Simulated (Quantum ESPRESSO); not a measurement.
# Core-hole calculation of the In K edge in In (I4/mmm), part 2 of 2

What does one-electron theory with a core hole give for the In K edge of In (I4/mmm)?

Quantum ESPRESSO 7.5; X-ray absorption near-edge structure, plane-wave PAW LDA, one-electron final states by a Lanczos continued fraction.

So far. Step 7 (Spectrum with XCH, In atom 1): Main maxima below 30 eV (height): 4.7 eV (1.19) and 21.8 eV (1.03).  Step 11 (Spectrum with HCH, In atom 1): The scaled spectrum changes by 10 % r.m.s. Another feature, at 23.0 eV (1.16), becomes the highest below 24 eV; the one at 4.7 eV (1.19) is now at 5.8 eV (1.14).

**15. Supercell without a hole, the energy reference**

The cell, mesh and cutoff change for the next run, so it gets a reference energy of its own.

File scf.in:

```
&control
   calculation='scf', prefix='x', pseudo_dir='../pp', outdir='tmp', tprnfor=.true.
/
&system
   ibrav=0, nat=6, ntyp=1, nbnd=48
   ecutwfc=25, ecutrho=120
   occupations='smearing', smearing='mv', degauss=0.015
/
&electrons
   conv_thr=6.0e-08, electron_maxstep=120
   mixing_beta=0.5
/
ATOMIC_SPECIES
In 1.0 In.lda-dn-kjpaw.UPF
CELL_PARAMETERS angstrom
  -4.87641000 1.62547000 2.47370000
  -4.87641000 -1.62547000 -2.47370000
  0.00000000 -3.25094000 4.94740000
ATOMIC_POSITIONS crystal
In   0.00000000 0.00000000 0.00000000
In   0.16666667 0.16666667 0.50000000
In   0.33333333 0.33333333 0.00000000
In   0.50000000 0.50000000 0.50000000
In   0.66666667 0.66666667 0.00000000
In   0.83333333 0.83333333 0.50000000
K_POINTS automatic
5 5 5 0 0 0
```

Run with:

```bash
$ OMP_NUM_THREADS=1 mpirun --oversubscribe --bind-to none -np 4 pw.x -nk 4 -in scf.in > scf.out
```

Run time: 16 s. Hardware: 4 MPI ranks of Intel Xeon Platinum 8488C (Sapphire Rapids), shared host; peak memory 0.1 GiB; 64 s of CPU time.

The run finished; it serves as a test, and its numbers are not taken as the result.

**16. Supercell with XCH, In atom 1**

This attempt departs from the first core-hole run: cutoff (Ry) to 25 and density cutoff (Ry) to 120.

scf.in, as its differences from that of step 15:

```diff
@@ -4,3 +4,3 @@
 &system
-   ibrav=0, nat=6, ntyp=1, nbnd=48
+   ibrav=0, nat=6, ntyp=2, nbnd=49
    ecutwfc=25, ecutrho=120
@@ -13,2 +13,3 @@
 ATOMIC_SPECIES
+In0 1.0 In.lda-dn-kjpaw-1sch.UPF
 In 1.0 In.lda-dn-kjpaw.UPF
@@ -19,3 +20,3 @@
 ATOMIC_POSITIONS crystal
-In   0.00000000 0.00000000 0.00000000
+In0  0.00000000 0.00000000 0.00000000
 In   0.16666667 0.16666667 0.50000000
```

Run time: 16 s. Hardware: 4 MPI ranks; peak memory 0.1 GiB.

The run finished. A setting was moved off its sound value on purpose, so it serves as a test and not as the result.

The fault put into the input: the cutoffs are far too low for these potentials.

**17. Spectrum with XCH, In atom 1**

File xspectra.in:

```
&input_xspectra
   calculation='xanes_dipole', edge='K'
   prefix='x', outdir='tmp', xiabs=1, xe0=10.2366
   xonly_plot=.false., x_save_file='xanes.sav'
   xniter=3000, xcheck_conv=20, xerror=0.005
   xcoordcrys=.false., xepsilon(1)=1, xepsilon(2)=0, xepsilon(3)=0
/
&plot
   xnepoint=501, xemin=-10, xemax=70, terminator=.true., cut_occ_states=.true.
   xgamma=0.4
/
&pseudos
   filecore='../In.wfc'
/
&cut_occ
   cut_desmooth=0.1, cut_stepl=0.05, cut_stepu=0.05, cut_ierror=1e-5
/
3 3 3 0 0 0
```

Run with:

```bash
$ OMP_NUM_THREADS=1 mpirun --oversubscribe --bind-to none -np 4 xspectra.x -nk 4 -in xspectra.in > xspectra.out
```

The job ended after 20 s (4 MPI ranks; peak memory 0.08 GiB).

The run finished. A setting was moved off its sound value on purpose, so it serves as a test and not as the result.

The fault put into the input: the cutoffs are far too low for these potentials.

This run also has another mesh (3×3×3 against 5×5×5), so the 2 % r.m.s. difference can't be laid on the changed setting alone. The highest intensity below 24 eV goes from 4.7 eV (1.19) to 4.9 eV (1.18).

```csv
E (eV),first run,this run
-2.0,0.54,0.50
-0.5,0.74,0.68
1.0,0.94,0.89
2.5,1.10,1.07
4.0,1.18,1.17
5.5,1.18,1.18
7.0,1.13,1.13
8.5,1.05,1.06
10.0,0.98,0.99
11.5,0.91,0.93
13.0,0.88,0.89
14.5,0.88,0.88
16.0,0.90,0.91
17.5,0.94,0.96
19.0,0.98,1.00
20.5,1.02,1.02
22.0,1.03,1.04
23.5,1.01,1.03
25.0,0.97,0.99
26.5,0.92,0.94
28.0,0.89,0.90
29.5,0.88,0.89
31.0,0.88,0.89
```

**18. What the core hole does**

Both curves are counted from their own zero, so only the shift of weight within the empty states shows.

```csv
E (eV),no hole,XCH
-2.0,0.42,0.54
-1.0,0.51,0.67
0.0,0.62,0.81
1.0,0.74,0.94
2.0,0.85,1.06
3.0,0.95,1.14
4.0,1.03,1.18
5.0,1.09,1.18
6.0,1.12,1.16
7.0,1.13,1.13
8.0,1.12,1.08
9.0,1.09,1.03
10.0,1.06,0.98
11.0,1.02,0.93
12.0,0.99,0.90
13.0,0.96,0.88
14.0,0.95,0.87
15.0,0.95,0.88
16.0,0.97,0.90
17.0,0.99,0.92
18.0,1.03,0.95
19.0,1.07,0.98
20.0,1.12,1.01
21.0,1.16,1.03
22.0,1.19,1.03
23.0,1.21,1.02
24.0,1.21,1.00
25.0,1.19,0.97
26.0,1.17,0.94
27.0,1.14,0.91
28.0,1.12,0.89
29.0,1.10,0.88
30.0,1.09,0.87
31.0,1.09,0.88
32.0,1.10,0.88
```

With each curve scaled to its own mean, the area from −2 to 6 eV with the hole is 7.8 against 6.6, and the centre of weight from −1 to 20 eV moves by -0.6 eV: the hole pulls the absorber's empty states down.

**19. Runs not followed above**

These runs aren't followed: redraws of a spectrum that repeat one shown, runs with a planted fault or a state judged unsound, or a program's part that gave no sound spectrum.

| program | step | status | elapsed |
| --- | --- | --- | --- |
| Quantum ESPRESSO | no core hole, redrawn | converged | 20 s |
| Quantum ESPRESSO | spectrum with XCH, redrawn | converged | 7.4 s |

**20. Results**

| Property | Result |
| --- | --- |
| absorber and edge | In K, atom 1 of the ground-state input (counted from 1) |
| surroundings | 4 In at 3.25 Å and 8 In at 3.38 Å (distorted cuboctahedral, site symmetry 4/mmm) |
| highest intensity below 24 eV | 4.7 eV above the zero, height 1.19 |

In words: The In K edge of atom 1, with 4 In at 3.25 Å and 8 In at 3.38 Å (distorted cuboctahedral, site symmetry 4/mmm), has its highest intensity of the first 24 eV at 4.7 eV above the zero, 1.2 times the mean level of the first 20 eV (Lorentzian half width 3.96 eV (not a setting of the program: the run's 0.4 eV curve was folded afterwards with a further Lorentzian)). With each curve scaled to its own mean, the area from −2 to 6 eV with the hole is 7.8 against 6.6, and the centre of weight from −1 to 20 eV moves by -0.6 eV: the hole pulls the absorber's empty states down. Changing the core hole from full to half alters the shape by 10 % r.m.s., a modest effect on the whole, though the highest intensity moves to 23.0 eV. A cell with holes 3.3 Å apart changes the curve by 2 % r.m.s. (2 % after the best shift). The holes are only 5.7 Å apart, so the shape is probably not converged with cell size; no larger cell was run here. The structure is a published determination, not relaxed.

[Logs are printed without paths, hosts, clocks, repeated set-up lines and the standing remarks that a program may print on its own settings, such as how far it seeks lower states.]

[Hosts, paths, dates, database ids (printed as entryN), source tags and the programs' standing remarks are cut or masked in the printed files.]

[Lists of maxima count a maximum above −3 eV only where it reaches 4 % of the highest in the window and stands out from its surroundings by 2 % of it (1.5 % where it reaches 55 %); shoulders and weaker maxima are passed over, and of the rest the first, up to two pre-edge ones and the few strongest are named.]
